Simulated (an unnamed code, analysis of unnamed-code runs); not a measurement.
## TiAl2O5 (Cmcm): V_O (site 2), q = 0

One charge state (0) of a vacancy in TiAl2O5 (Cmcm), run in a cell of 96 host atoms with 1 O taken out.

Main program and level: unnamed code; plane-wave PAW DFT, PBEsol; relaxation and single points of a defect supercell.

## (1) The starting structure

The cell holds 95 atoms: 12 Ti, 24 Al and 59 O. Its edges and angles: a = 10.812 Å, b = 10.030 Å, c = 9.641 Å, α = 90.0°, β = 90.0°, γ = 111.1°. It derives from TiAl2O5 (space group Cmcm). Nearest the centre at fractional (0.396, 0.688, 0.433): Al22 at 1.86 Å, Al54 at 1.86 Å, Al53 at 2.00 Å, Ti49 at 2.13 Å, O25 at 2.50 Å, O57 at 2.50 Å, O62 at 2.55 Å, O29 at 2.56 Å.

The host's dielectric constants go in as inputs: (4.04, 4.01, 4.42) for the electrons alone, (10.47, 9.50, 23.16) with the ions, from a response run on this crystal (DFPT, PBEsol) at that run's own cell.

The cell's shortest repeat is 9.6 Å.

Spin is on, and the cell's moment is fixed at 2 μB.

## (2) Relaxation, PBEsol

Each atom starts 0.03 Å or so off its site in a random direction. Forces are taken at the zone centre alone. The moment is locked at 2 μB to get this spin state; other moments, where tried, are runs of their own.

q0_M2.relax_smeared/input.yaml

```yaml
crystal:
  lattice:
    - [-3.60384442, 0.0, 0.0]
    - [1.80192221, -4.68023233, 0.0]
    - [0.0, 0.0, 9.64149422]
  atoms:
    - { symbol: Ti, position: [0.31511455, 0.6302291, 0.25] }
    - { symbol: Ti, position: [0.68488545, 0.3697709, 0.75] }
    - { symbol: Al, position: [0.3592375, 0.71847499, 0.94385021] }
    - { symbol: Al, position: [0.6407625, 0.28152501, 0.05614979] }
    - { symbol: Al, position: [0.3592375, 0.71847499, 0.55614979] }
    - { symbol: Al, position: [0.6407625, 0.28152501, 0.44385021] }
    - { symbol: O, position: [0.18764941, 0.37529883, 0.06674334] }
    - { symbol: O, position: [0.81235059, 0.62470117, 0.93325666] }
    - { symbol: O, position: [0.81235059, 0.62470117, 0.56674334] }
    - { symbol: O, position: [0.18764941, 0.37529883, 0.43325666] }
    - { symbol: O, position: [0.4553213, 0.91064261, 0.11760341] }
    - { symbol: O, position: [0.5446787, 0.08935739, 0.88239659] }
    - { symbol: O, position: [0.7357844, 0.47156881, 0.25] }
    - { symbol: O, position: [0.2642156, 0.52843119, 0.75] }
    - { symbol: O, position: [0.4553213, 0.91064261, 0.38239659] }
    - { symbol: O, position: [0.5446787, 0.08935739, 0.61760341] }
  supercell: [3, 2, 1]
  defects: [{ vacancy: 57 }]
basis:
  ecutwfc: 420
  xc_grid: 2
hamiltonian:
  xc: pbesol
kpoints:
  mp_grid: { grid: [1, 1, 1] }
magnetization:
  spin_polarized: true
  initial_magnetization: 2
  spin_locking: { lock_magnetization: hard }
scf:
  occupations: { method: fermi_dirac, width: 0.01 }
  max_iter: 80
output:
  forces: true
  charged_corrections: { epsilon: [4.04, 4.01, 4.42], static_epsilon: [10.47, 9.5, 23.16] }
relax:
  f_tol: 0.01
  max_steps: 80
  random_displacement: { amplitude: 0.03, seed: 9 }
checkpoint:
  write: "../q0_M2.relax_smeared.run"
  compress: false
  write_wavefunctions: true
  write_every: 100000
```

On the command line:

```
dft run input.yaml --threads 4 --pin off --max-ram 7536MiB --backend cpu --events-out ev --progress --plain --runs-dir out
```

Numbers of over 12 decimals in the logs are rounded to 6 here.

Output:

```text
[... repeated set-up lines and file paths are left out, and long positions are rounded to six places ...]
Engine: dft, x86_64-unknown-linux-gnu
Pseudopotentials: kind: paw
Pseudopotential: Ti, paw, valence charge 12, recommended cutoff 420 eV (normal), Ti.paw
Pseudopotential: Al, paw, valence charge 3, recommended cutoff 420 eV (normal), Al.paw
Pseudopotential: O, paw, valence charge 6, recommended cutoff 420 eV (normal), O.paw
Functional definition: PBEsol
  exchange = pbesol_x
  correlation = pbesol_c
Crystal: 95 atoms, lattice volume = 975.729 Å³
Basis set: ecut = 420 eV, 19047 PW (Γ), exchange–correlation on 150×144×144 points (8 copies of the dense FFT grid, shifted against one another)
Bands: 381, of which v1, the nominal top of the filled ones, is band 285 counted from 1 (284 counted from 0)
Symmetry: 1 space group operations
k-points: 1
Non-local potential: Ti, projectors of the file, l = 0: 3, l = 1: 2, l = 2: 3, l = 3: 1
Non-local potential: Al, projectors of the file, l = 0: 2, l = 1: 2, l = 2: 1
Non-local potential: O, projectors of the file, l = 0: 2, l = 1: 2, l = 2: 1
PAW form: soft (Blöchl's): semilocal exchange-correlation on the pseudo side does not see the compensation charge
PAW frozen core: Ti, regenerated for the run's functional, and the local potential with it (the file was generated under x = pbe(κ = 0.804, μ = 0.219515), c = pbe(β = 0.066725))
PAW frozen core: Al, regenerated for the run's functional, and the local potential with it (the file was generated under x = pbe(κ = 0.804, μ = 0.219515), c = pbe(β = 0.066725))
PAW frozen core: O, regenerated for the run's functional, and the local potential with it (the file was generated under x = pbe(κ = 0.804, μ = 0.219515), c = pbe(β = 0.066725))
PAW one-centre angular grid: Ti, 590 points (default); XC on 64 Gauss nodes
PAW one-centre angular grid: Al, 110 points (default); XC on 64 Gauss nodes
PAW one-centre angular grid: O, 110 points (default); XC on 64 Gauss nodes
Initial density: superposition of atomic densities (chi_scale 0.1, normalization cell, long waves kept (reshape's long-wave potential 0.20 eV rms))
Starting moments: Σ|m| = 2 μB on 95 of 95 sites
Initial wavefunctions: pseudopotential atomic-orbital guess
Functional: x = pbesol(κ = 0.804, μ = 0.123457), c = pbesol(β = 0.046)
SCF iter   1: F=—  HF=-75532.953740 eV  |F-HF|=—  |Δ(HF+E_count)|=         —  Δρ=4.99e-2 (↑4.99e-2 ↓4.25e-2)  dr2=1.23e2  dr2_m=1.20e0  M=2.000 μB ∫|m|=2.052 μB  β_m=0.30  ethr=3.10e-3  ⟨swp⟩=6.0  Hψ=3230  notcnv=0  defer=24
preconditioner: auto → Resta (q_TF=auto, 2.494 Å⁻¹)  ε∞=5.4  [insulator: Δε(μ)=0.274 eV  Ē_g=12.389 eV  σ=0.010 eV  W_gap=1.00  n_scr=250 (ndim 8)  ℏωp=25.9 eV  f_vac=0.000  D(μ)=0.00/eV (n_scr^D=0)  ε∞_Penn≈5.4]
spin=Collinear: Resta preconditioning applied to the charge; magnetization (m = ρ↑ − ρ↓) channel mixes plain (no charge-response kernel on spin).
SCF iter   2: F=—  HF=-75513.768242 eV  |F-HF|=—  |Δ(HF+E_count)|=    1.92e1  Δρ=2.86e-2 (↑2.86e-2 ↓2.73e-2)  dr2=4.17e1  dr2_m=2.01e-1  M=2.000 μB ∫|m|=2.042 μB  β_m=0.41  ethr=3.10e-3  ⟨swp⟩=2.0  Hψ=1449  notcnv=0  defer=169
SCF iter   3: F=—  HF=-75505.739197 eV  |F-HF|=—  |Δ(HF+E_count)|=    8.03e0  Δρ=2.38e-2 (↑2.38e-2 ↓1.64e-2)  dr2=2.08e1  dr2_m=4.51e-1  M=2.000 μB ∫|m|=2.085 μB  β_m=0.42  ethr=3.10e-3  ⟨swp⟩=2.5  Hψ=1764  notcnv=0  defer=168
SCF iter   4: F=—  HF=-75503.027182 eV  |F-HF|=—  |Δ(HF+E_count)|=    2.71e0  Δρ=1.15e-2 (↑1.15e-2 ↓9.13e-3)  dr2=3.53e0  dr2_m=7.95e-2  M=2.000 μB ∫|m|=2.091 μB  β_m=0.48  ethr=3.10e-3  ⟨swp⟩=3.0  Hψ=1709  notcnv=0  defer=171
SCF iter   5: F=—  HF=-75502.711035 eV  |F-HF|=—  |Δ(HF+E_count)|=   3.16e-1  Δρ=7.36e-3 (↑7.36e-3 ↓4.51e-3)  dr2=1.51e0  dr2_m=6.92e-2  M=2.000 μB ∫|m|=2.116 μB  β_m=0.49  ethr=6.20e-4  ⟨swp⟩=3.5  Hψ=1722  notcnv=0  defer=171
SCF iter   6: F=—  HF=-75502.668661 eV  |F-HF|=—  |Δ(HF+E_count)|=   4.24e-2  Δρ=3.95e-3 (↑3.95e-3 ↓1.69e-3)  dr2=4.16e-1  dr2_m=2.92e-2  M=2.000 μB ∫|m|=2.134 μB  β_m=0.49  ethr=2.65e-4  ⟨swp⟩=5.0  Hψ=1509  notcnv=0  defer=169
SCF iter   7: F=—  HF=-75502.690634 eV  |F-HF|=—  |Δ(HF+E_count)|=   2.20e-2  Δρ=2.51e-3 (↑2.51e-3 ↓1.02e-3)  dr2=1.63e-1  dr2_m=1.08e-2  M=2.000 μB ∫|m|=2.159 μB  β_m=0.48  ethr=7.30e-5  ⟨swp⟩=6.5  Hψ=782  notcnv=0  defer=168
SCF iter   8: F=—  HF=-75502.702670 eV  |F-HF|=—  |Δ(HF+E_count)|=   1.20e-2  Δρ=1.00e-3 (↑1.00e-3 ↓7.43e-4)  dr2=3.46e-2  dr2_m=1.05e-3  M=2.000 μB ∫|m|=2.153 μB  β_m=0.48  ethr=2.87e-5  ⟨swp⟩=7.5  Hψ=959  notcnv=0  defer=165
SCF iter   9: F=—  HF=-75502.715485 eV  |F-HF|=—  |Δ(HF+E_count)|=   1.28e-2  Δρ=8.82e-4 (↑8.82e-4 ↓3.34e-4)  dr2=1.97e-2  dr2_m=1.57e-3  M=2.000 μB ∫|m|=2.159 μB  β_m=0.56  ethr=6.07e-6  ⟨swp⟩=6.0  Hψ=1053  notcnv=0  defer=165
SCF iter  10: F=—  HF=-75502.722789 eV  |F-HF|=—  |Δ(HF+E_count)|=   7.30e-3  Δρ=6.40e-4 (↑6.40e-4 ↓2.92e-4)  dr2=1.26e-2  dr2_m=5.01e-4  M=2.000 μB ∫|m|=2.154 μB  β_m=0.45  ethr=3.45e-6  ⟨swp⟩=5.5  Hψ=1375  notcnv=0  defer=165
SCF iter  11: F=—  HF=-75502.723698 eV  |F-HF|=—  |Δ(HF+E_count)|=   9.09e-4  Δρ=4.70e-4 (↑4.70e-4 ↓1.05e-4)  dr2=4.56e-3  dr2_m=4.42e-4  M=2.000 μB ∫|m|=2.154 μB  β_m=0.45  ethr=2.21e-6  ⟨swp⟩=5.5  Hψ=1208  notcnv=0  defer=165
SCF iter  12: F=—  HF=-75502.723863 eV  |F-HF|=—  |Δ(HF+E_count)|=   1.65e-4  Δρ=1.17e-4 (↑1.17e-4 ↓6.45e-5)  dr2=3.53e-4  dr2_m=2.33e-5  M=2.000 μB ∫|m|=2.155 μB  β_m=0.59  ethr=8.00e-7  ⟨swp⟩=3.0  Hψ=612  notcnv=0  defer=165
SCF iter  13: F=—  HF=-75502.725735 eV  |F-HF|=—  |Δ(HF+E_count)|=   1.87e-3  Δρ=7.54e-5 (↑7.54e-5 ↓4.53e-5)  dr2=1.85e-4  dr2_m=5.39e-6  M=2.000 μB ∫|m|=2.155 μB  β_m=0.52  ethr=6.19e-8  ⟨swp⟩=2.0  Hψ=1314  notcnv=0  defer=165
SCF iter  14: F=—  HF=-75502.725741 eV  |F-HF|=—  |Δ(HF+E_count)|=   5.84e-6  Δρ=6.20e-5 (↑6.20e-5 ↓2.38e-5)  dr2=7.68e-5  dr2_m=8.07e-6  M=2.000 μB ∫|m|=2.154 μB  β_m=0.56  ethr=3.24e-8  ⟨swp⟩=2.0  Hψ=1080  notcnv=0  defer=165
SCF iter  15: F=—  HF=-75502.725749 eV  |F-HF|=—  |Δ(HF+E_count)|=   8.08e-6  Δρ=2.46e-5 (↑2.46e-5 ↓1.32e-5)  dr2=1.59e-5  dr2_m=9.19e-7  M=2.000 μB ∫|m|=2.154 μB  β_m=0.54  ethr=1.35e-8  ⟨swp⟩=2.0  Hψ=871  notcnv=0  defer=165
SCF iter  16: F=—  HF=-75502.725751 eV  |F-HF|=—  |Δ(HF+E_count)|=   1.74e-6  Δρ=1.33e-5 (↑1.33e-5 ↓8.19e-6)  dr2=5.36e-6  dr2_m=1.90e-7  M=2.000 μB ∫|m|=2.154 μB  β_m=0.48  ethr=2.78e-9  ⟨swp⟩=2.0  Hψ=1107  notcnv=0  defer=165
SCF iter  17: F=—  HF=-75502.725751 eV  |F-HF|=—  |Δ(HF+E_count)|=   6.53e-7  Δρ=8.44e-6 (↑8.44e-6 ↓3.58e-6)  dr2=1.92e-6  dr2_m=1.05e-7  M=2.000 μB ∫|m|=2.154 μB  β_m=0.41  ethr=4.39e-10  ⟨swp⟩=3.0  Hψ=1895  notcnv=0
[...]
[... the SCF cycles and remarks between the steps are left out from here to the last step ...]
relax step   2: F+E_penalty+E_count = -75503.82855571 eV  Δ(F+E_penalty+E_count) = -1.103e0 eV  max|allowed force component| = 1.277e0 eV/Å  Δτ_max = 0.0777 Å  (10 SCF iters, dr2 threshold 1.00e-4 eV, accepted)
relax step   3: F+E_penalty+E_count = -75504.39647584 eV  Δ(F+E_penalty+E_count) = -5.679e-1 eV  max|allowed force component| = 3.858e-1 eV/Å  Δτ_max = 0.1247 Å  (10 SCF iters, dr2 threshold 1.00e-4 eV, accepted)
relax step   4: F+E_penalty+E_count = -75504.41003558 eV  Δ(F+E_penalty+E_count) = -1.356e-2 eV  max|allowed force component| = 9.514e-2 eV/Å  Δτ_max = 0.0261 Å  (9 SCF iters, dr2 threshold 1.36e-5 eV, accepted)
relax step   5: F+E_penalty+E_count = -75504.41166089 eV  Δ(F+E_penalty+E_count) = -1.625e-3 eV  max|allowed force component| = 1.174e-2 eV/Å  Δτ_max = 0.0080 Å  (10 SCF iters, dr2 threshold 5.66e-7 eV, accepted)
SCF iter   1: F=—  HF=-75504.410126 eV  |F-HF|=—  |Δ(HF+E_count)|=         —  Δρ=5.50e-5 (↑5.50e-5 ↓5.41e-5)  dr2=9.25e-5  dr2_m=1.54e-6  M=2.000 μB ∫|m|=2.221 μB  β_m=0.30  ethr=1.76e-7  ⟨swp⟩=4.0  Hψ=1746  notcnv=0  defer=159
SCF iter   2: F=—  HF=-75504.411748 eV  |F-HF|=—  |Δ(HF+E_count)|=   1.62e-3  Δρ=3.83e-5 (↑3.83e-5 ↓3.82e-5)  dr2=4.50e-5  dr2_m=6.24e-7  M=2.000 μB ∫|m|=2.221 μB  β_m=0.57  ethr=1.62e-8  ⟨swp⟩=1.0  Hψ=878  notcnv=0  defer=159
SCF iter   3: F=—  HF=-75504.411745 eV  |F-HF|=—  |Δ(HF+E_count)|=   2.62e-6  Δρ=6.82e-5 (↑6.82e-5 ↓1.80e-5)  dr2=1.29e-4  dr2_m=7.58e-6  M=2.000 μB ∫|m|=2.221 μB  β_m=0.42  ethr=7.90e-9  ⟨swp⟩=2.0  Hψ=1158  notcnv=0  defer=159  recentre
SCF iter   4: F=—  HF=-75504.411737 eV  |F-HF|=—  |Δ(HF+E_count)|=   8.21e-6  Δρ=1.41e-5 (↑1.41e-5 ↓6.57e-6)  dr2=5.49e-6  dr2_m=2.88e-7  M=2.000 μB ∫|m|=2.221 μB  β_m=0.41  ethr=7.90e-9  ⟨swp⟩=2.0  Hψ=1143  notcnv=0  defer=159
SCF iter   5: F=—  HF=-75504.411737 eV  |F-HF|=—  |Δ(HF+E_count)|=   2.88e-7  Δρ=5.73e-6 (↑5.73e-6 ↓3.89e-6)  dr2=9.74e-7  dr2_m=3.20e-8  M=2.000 μB ∫|m|=2.221 μB  β_m=0.42  ethr=9.63e-10  ⟨swp⟩=2.0  Hψ=736  notcnv=0  defer=159
SCF iter   6: F=—  HF=-75504.411737 eV  |F-HF|=—  |Δ(HF+E_count)|=   3.66e-8  Δρ=3.57e-6 (↑3.57e-6 ↓2.37e-6)  dr2=3.31e-7  dr2_m=1.53e-8  M=2.000 μB ∫|m|=2.221 μB  β_m=0.46  ethr=1.71e-10  ⟨swp⟩=2.0  Hψ=910  notcnv=0  defer=159
SCF iter   7: F=—  HF=-75504.411737 eV  |F-HF|=—  |Δ(HF+E_count)|=   8.34e-9  Δρ=1.89e-6 (↑1.89e-6 ↓1.27e-6)  dr2=1.27e-7  dr2_m=3.18e-9  M=2.000 μB ∫|m|=2.221 μB  β_m=0.41  ethr=5.81e-11  ⟨swp⟩=2.0  Hψ=931  notcnv=0  defer=159
iter 8 did not close the SCF: its close was put off for a magnetic moment that had not settled (scf_convergence_deferred on its scf_iter line)
SCF iter   8: F=-75504.411737 eV  HF=-75504.411737 eV  |F-HF|=3.48e-9  |Δ(HF+E_count)|=   1.38e-9  Δρ=6.72e-7 (↑6.72e-7 ↓5.51e-7)  dr2=1.21e-8  dr2_m=5.80e-10  M=2.000 μB ∫|m|=2.221 μB  β_m=0.51  ethr=1.75e-11  ⟨swp⟩=2.5  Hψ=1342  notcnv=0
SCF iter   9: F=-75504.411737 eV  HF=-75504.411737 eV  |F-HF|=3.42e-9  |Δ(HF+E_count)|=   5.60e-9  Δρ=5.02e-7 (↑5.02e-7 ↓3.35e-7)  dr2=8.09e-9  dr2_m=2.54e-10  M=2.000 μB ∫|m|=2.221 μB  ethr=2.13e-12  ⟨swp⟩=1.0  Hψ=1886  notcnv=0
SCF 6 converged in 9 iterations: F = -75504.411737 eV  dr2 = 8.09e-9
relax step   6: F+E_penalty+E_count = -75504.41173670 eV  Δ(F+E_penalty+E_count) = -7.580e-5 eV  max|allowed force component| = 4.124e-3 eV/Å  Δτ_max = 0.0018 Å  (9 SCF iters, accepted)
NSCF: frozen V_eff on 1 k-points
the band table was solved once a step of the walk had ended and its energy, with any forces and stress, was formed, with the checks that follow a solve (3223 applications of the Hamiltonian). They found nothing against the state; [...]
SCF converged after 9 iterations
Stability checked in part: among states of this total moment the steps that led to this state did not find it unstable. No probe was made; neither looks for a lower state of another moment (fixed_total_moment; see scf.lower_state_search)
Magnetization: 2.0000 μB (286.0000 up, 284.0000 down)
Absolute magnetization: 2.2212 μB (∫|ρ↑−ρ↓|, with the PAW one-centre terms)
Spin contamination: 0.0045 ħ² per cell (⟨S²⟩ above its minimum at these occupations)
Per-site moments (μB) at R_I (Å): [(0.065743, 0.760238), (0.057088, 0.758304), (0.000126458, 0.758083), [... 92 left out ...]
Free energy (F): -75504.411737 eV
Harris-Foulkes:  -75504.411737 eV  (|F-HF|=3.42e-9)
Internal energy: -75504.411729 eV  (E = F + TS)
E sigma→0 (E₀):  -75504.411733 eV
Entropy (-TS):   -0.000008 eV (-0.000 meV/atom)
Fermi energy:    9.907593 (↑ 9.913805, ↓ 8.373898) eV
--- Per-component energies (eV) ---
  E_band       = -2799.555725
  E_kinetic    = 14361.346424
  E_local      = -36951.139543  (includes V_loc(G=0)·N_el)
  E_nonlocal   = 3124.206069
  E_hartree    = 14329.921039
  E_xc         = -6475.013775
  E_vxc        = -7768.975471  (∫ρ·V_xc dr)
  E_paw        = -32169.426670  (= ΣΔE_a)
  E_vpaw       = -4224.983621  (= ΣTr[D̂ρ^β])
  E_aug_tail   = 0.148019  (compensation charges beyond the density's cutoff)
  E_ewald      = -31728.667227
  E_core_change = 4.213935  (= ΣΔE_core)
  E_smearing   = -0.000008  (= −TS)
  E_closure    = 0.000000  (closes the sum)
  Σ components = -75504.411737   (vs F -75504.411737, Δ=0.00e0)
--- Forces (eV/Å), atoms counted from 1 ---
  atom   1  Ti     0.00057299     0.00035759     0.00164314
  atom   2  Ti     0.00031929    -0.00050527    -0.00111436
  [... 19 atoms left out ...]
  atom  22  Al    -0.00168979    -0.00023741     0.00004921
  [... 2 atoms left out ...]
  atom  25  O     -0.00120549    -0.00013824    -0.00075920
  [... 3 atoms left out ...]
  atom  29  O      0.00206857     0.00013366    -0.00141771
  [... 2 atoms left out ...]
  atom  32  O     -0.00141538    -0.00131487    -0.00010495
  [... 16 atoms left out ...]
  atom  49  Ti     0.00412417    -0.00261385     0.00135705
  [... 3 atoms left out ...]
  atom  53  Al    -0.00130619    -0.00026487     0.00068167
  atom  54  Al    -0.00004655    -0.00002286     0.00051779
  [... 2 atoms left out ...]
  atom  57  O      0.00062805    -0.00024645     0.00004462
  [... 2 atoms left out ...]
  atom  60  O      0.00277695     0.00014618     0.00131030
  [... 1 atom left out ...]
  atom  62  O     -0.00232292    -0.00002563    -0.00111742
  [... 33 atoms left out ...]
  max |Σ_I F_I| component: 2.66e-5 eV/Å
--- Band table (eV) ---
  k-point 0 ↑: bands = ["-49.1203", "-49.1129", "-49.1018", "-49.0995", [... 373 left out ...] "17.3535", "17.4886", "17.5167", "17.7022"]
  k-point 0 ↓: bands = ["-49.0101", "-48.9981", "-48.9908", "-48.9875", [... 373 left out ...] "17.3984", "17.5427", "17.6072", "17.7511"]
--- Relaxed structure (6 steps of the walk, 6 accepted, 0 SCFs on fresh bases) ---
  F+E_penalty+E_count = -75504.41173670 eV   max|allowed force component| = 4.124e-3 eV/Å
  atoms:
    - { symbol: Ti, position: [0.104333, 0.311503, 0.248957] }
    - { symbol: Ti, position: [0.228712, 0.184524, 0.750141] }
    [... 19 atoms left out ...]
    - { symbol: Al, position: [0.202428, 0.635804, 0.442929] }
    [... 2 atoms left out ...]
    - { symbol: O, position: [0.276011, 0.803928, 0.557755] }
    [... 3 atoms left out ...]
    - { symbol: O, position: [0.247943, 0.730098, 0.260471] }
    [... 2 atoms left out ...]
    - { symbol: O, position: [0.185297, 0.543140, 0.615149] }
    [... 16 atoms left out ...]
    - { symbol: Ti, position: [0.439162, 0.817213, 0.245889] }
    [... 3 atoms left out ...]
    - { symbol: Al, position: [0.457191, 0.871764, 0.567858] }
    - { symbol: Al, position: [0.555117, 0.637467, 0.442603] }
    [... 2 atoms left out ...]
    - { symbol: O, position: [0.594246, 0.805598, 0.558006] }
    [... 2 atoms left out ...]
    - { symbol: O, position: [0.573265, 0.731413, 0.259579] }
    [... 1 atom left out ...]
    - { symbol: O, position: [0.482833, 0.949166, 0.387529] }
    [... 33 atoms left out ...]
```

Wall time 2.4 min (4 threads of Intel Xeon Platinum 8488C (Sapphire Rapids), shared host); peak memory 2.4 GiB.

Step by step:

```
step  energy less that of the first step (eV)  largest force component (eV/Å)
   1                                   0.0000                          2.4388
   2                                  -1.1028                          1.2766
   3                                  -1.6707                          0.3858
   4                                  -1.6843                          0.0951
   5                                  -1.6859                          0.0117
   6                                  -1.6860                          0.0041
```

The atoms that moved most (Å, from the sites as typed, ahead of the random displacement):

```
atom      dx      dy      dz  length
Al53   0.001  -0.118   0.113   0.163
 O25  -0.086   0.078  -0.087   0.145
 O57   0.083   0.063  -0.085   0.134
 O29  -0.049   0.053   0.101   0.124
Al22   0.104   0.046  -0.009   0.114
 O60   0.043   0.040   0.092   0.109
Al54  -0.100   0.030  -0.012   0.105
Ti34   0.000  -0.082   0.026   0.086
```

The largest force component ends at 0.0041 eV/Å, within the tolerance of 0.01 eV/Å. The energy fell by 1.69 eV, counted from the randomly displaced start.

The atoms nearest to the centre after the run:

```
atom  distance (Å)
Al54         1.962
Al22         1.968
Al53         2.157
Ti49         2.176
 O25         2.359
 O57         2.371
 O29         2.450
 O60         2.464
 O62         2.487
```

(Part 1 of 2 ends here.)

[Logs are printed without paths, hosts, clocks, repeated set-up lines and the standing remarks that a program may print on its own settings, such as how far it seeks lower states.]

[Hosts, paths, dates, database ids (printed as entryN), source tags and the programs' standing remarks are cut or masked in the printed files.]

[A defect's name tells the site on which it was built; relaxed atoms can leave that site.]

[For some hosts the program warned that the k-mesh of the response run may be too coarse for force constants and the static dielectric constant; such warnings are not shown here.]
